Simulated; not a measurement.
## CoO: exchange against the Hubbard U, a fit and a prediction

One exchange coupling of CoO was computed for several values of U. Fit a simple law to all rows but one, and predict the row left out.

Main program and level: unnamed code; PBEsol with U = 3.5 eV on Co d; plane-wave spin-polarised DFT, collinear, PAW, exchange couplings from one run's states; PAW set soft_1.

In doubt: couplings from runs with rigid moments are approximate, which bears on exchange couplings and what follows from them.

### Step 1. The structure

Symmetry: R-3m, No. 166, trigonal system. Conventional cell: a = 3.011 Å, b = 3.011 Å, c = 7.320 Å, α = 90.00°, β = 90.00°, γ = 120.00°. Nearest to Co lie 6 O at 2.12 Å. Nearest to O lie 6 Co at 2.12 Å. Farther neighbours and most contacts between anions are not listed.

### Step 2. The reference run

Input file input.yaml:

```yaml
crystal:
  lattice:
    - [3.010939089, 1.7383664936, 4.8798538124]
    - [0.0, 1.7383664936, 4.8798538124]
    - [1.5054695445, -0.8691832468, 4.8798538124]
  atoms:
    - { symbol: Co, position: [0.0, 0.0, 0.0], spin: 2.5 }
    - { symbol: Co, position: [0.5, 0.0, 0.0], spin: -2.5 }
    - { symbol: O, position: [0.75, 0.5, 0.5] }
    - { symbol: O, position: [0.25, 0.5, 0.5] }
magnetization:
  spin_polarized: true
kpoints:
  mp_grid: { grid: [6, 12, 12] }
  band_path:
    path:
      - [0.0, 0.0, 0.0]
      - [0.5, 0.5, 0.5]
      - [0.5, 0.187817029, 0.812182971]
      - [0.1243659421, -0.187817029, 0.5]
      - [0.5, 0.0, 0.5]
      - [0.0, 0.0, 0.0]
      - [0.0, -0.3439085145, 0.3439085145]
    npoints: 11
hamiltonian:
  xc: pbesol
  hubbard:
    sites: [{ species: Co, l: d, u_eff: 3.5, starting_ns: occupation_matrices }]
    projectors: ortho-atomic
  pseudopotentials: { kind: paw, paw: { folder: soft_1 }, xc_functional: pbe }
scf:
  occupations: { method: fermi_dirac, width: 0.05 }
  lower_state_search: "off"
output:
  write_bands: true
  eigenstates:
    nscf_kmesh: { grid: [6, 12, 12] }
    top_band: c46
    exchange_couplings: { magnetic: [{ species: Co }], moments: rigid }
checkpoint:
  read: ground.run
```

The run is started by

```console
> dft run input.yaml --threads 4 --pin off --max-ram 8192MiB --backend cpu --events-out ev --progress --plain --runs-dir out
```

Numbers of over 12 decimals in the logs are rounded to 6 here.

What it wrote:

```text
[...]
k-point 1 ↑: bands = [... 19 lower, 11.3548, 11.4993, 11.9664, 12.0471, 15.3344, 15.6363, 16.5077, 16.5650, ... 4 higher]
  k-point 2 ↑: bands = [... 19 lower, 11.3968, 11.5127, 12.2187, 12.4646, 15.3604, 16.3628, 16.4184, 16.7366, ... 4 higher]
  k-point 241 ↓: bands = [... 19 lower, 11.4221, 11.4221, 12.6291, 12.6291, 15.0854, 16.3867, 16.3868, 17.7152, ... 4 higher]
Occupation matrices written to <dir>
[key lines of the parts left out:]
SCF converged after 15 iterations
Magnetization: 0.0000 μB (23.0000 up, 23.0000 down)
Free energy (F): -11302.984386 eV
Fermi energy:    14.006463 eV
```

It took 54 s on 4 threads of Arm Neoverse V1, shared host; peak memory 1.2 GiB; 3.5 min of CPU time.

The state is antiferromagnetic, the couplings are taken by the formula for rigid moments, and E = −Σ J_ij e_i·e_j over ordered pairs of unit vectors. The series follows the Co–Co pairs at 4.25 Å that are the strongest in this run. The other runs read the same saved state with another U_eff and converge it again.

### Step 3. The series

| U (eV) | J (meV) | mean-field temperature (K) | largest moment (μB) | cheapest rotation on the mesh | gap |
| --- | --- | --- | --- | --- | --- |
| 0 | -13.49 | 681 | 2.36 | negative | none |
| 1.75 | ? | ? | ? | ? | ? |
| 2.62 | -9.39 | 499 | 2.48 | not negative | open |
| 3.5 | -8.383 | 439 | 2.52 | not negative | open |
| 4.38 | -7.395 | 384 | 2.54 | not negative | open |
| 5.25 | -6.469 | 334 | 2.57 | not negative | open |

The cheapest rotation is the lowest energy of a small turn of the moments; a negative one marks a state that is not the lowest by its couplings. Wanted: J at U = 1.75 eV.

### Step 4. The fit

As a first guess: antiferromagnetic exchange by virtual hops, direct or through an anion, goes as t²/(U + Δ) in its simplest form, with a hopping t and an offset Δ that U does not change. Then 1/|J| is a straight line in U: 1/|J| = a + b U.

| x = U | y = 1/\|J\| | x − x̄ | y − ȳ | fit |
| --- | --- | --- | --- | --- |
| 0 | 0.07413 | -3.15 | -0.0438 | 0.07088 |
| 2.62 | 0.1065 | -0.530 | -0.0114 | 0.1100 |
| 3.5 | 0.1193 | 0.350 | 0.00134 | 0.1232 |
| 4.38 | 0.1352 | 1.23 | 0.0173 | 0.1363 |
| 5.25 | 0.1546 | 2.1 | 0.0366 | 0.1493 |

With x̄ = 3.15 and ȳ = 0.1179, least squares gives b = Σ(x − x̄)(y − ȳ)/Σ(x − x̄)² = 0.01494 and a = ȳ − b x̄ = 0.07088. At x = 1.75 the line gives y = 0.09703, so J = -10.3 meV.

### Step 5. What came out

```json
{
  "J predicted by the fit": "-10.3 meV",
  "J of the withheld run": "-10.3 meV",
  "mean-field temperature of the withheld run": "561 K",
  "largest moment of the withheld run": "2.44 μB",
  "its cheapest rotation and gap": "not negative, open"
}
```

**Reading.** The fit predicts -10.3 meV, and the withheld run gave -10.3 meV: a miss of under 1 %. The line holds the rows used within 5 % of J. No offset Δ is read from this fit. A straight line in J itself holds these rows as well or better (within 5 %), so the series does not single out the hopping form. In 1 of the 6 runs the program gave no Tyablikov temperature (state not lowest). Where the cheapest rotation is negative the state is not the lowest by its own couplings, or nearly so, and the mean-field temperature can be that of another order; the fit is made on J alone. At constrained moments the reference run gives -7.66 meV for these pairs.

To bear in mind: Couplings at rigid moments can miss size and sign. Temperatures are mean-field values for classical spins, which lie above the model's own transition. Against total energies, these couplings put the other orders at 9.8 meV («antiferro q=(0,0,1/2) +−», self-consistent 10), 106 meV («ferro +», self-consistent 103) and 109 meV («antiferro q=(0,1/2,1/2) +−», self-consistent 123) a magnetic atom above «antiferro q=(1/2,1/2,1/2) +−» (free energies at a smearing of 0.05 eV; pairs out to 9.5 Å, the last 1 Å of which moves the sums by up to 0.23 meV; q in fractions of the reciprocal vectors of the smallest cell). The cell is a computed entry of a database, at its computed volume; whether it is the phase that this substance takes at low temperature was not checked, so the results belong to this structure alone. The program's own search for lower states was off in the run that this rests on.

[Logs and program files are shortened in this print: banners, set-up blocks, solver, clock and traceback lines can be left out without a mark of their own.]

[Logs are printed without paths, hosts, clocks, repeated set-up lines and the standing remarks that a program may print on its own settings, such as how far it seeks lower states.]

[Hosts, paths, dates, database ids (printed as entryN), source tags and the programs' standing remarks are cut or masked in the printed files.]

[Where a cell is said to come from a database of computed structures, the database is the Materials Project.]
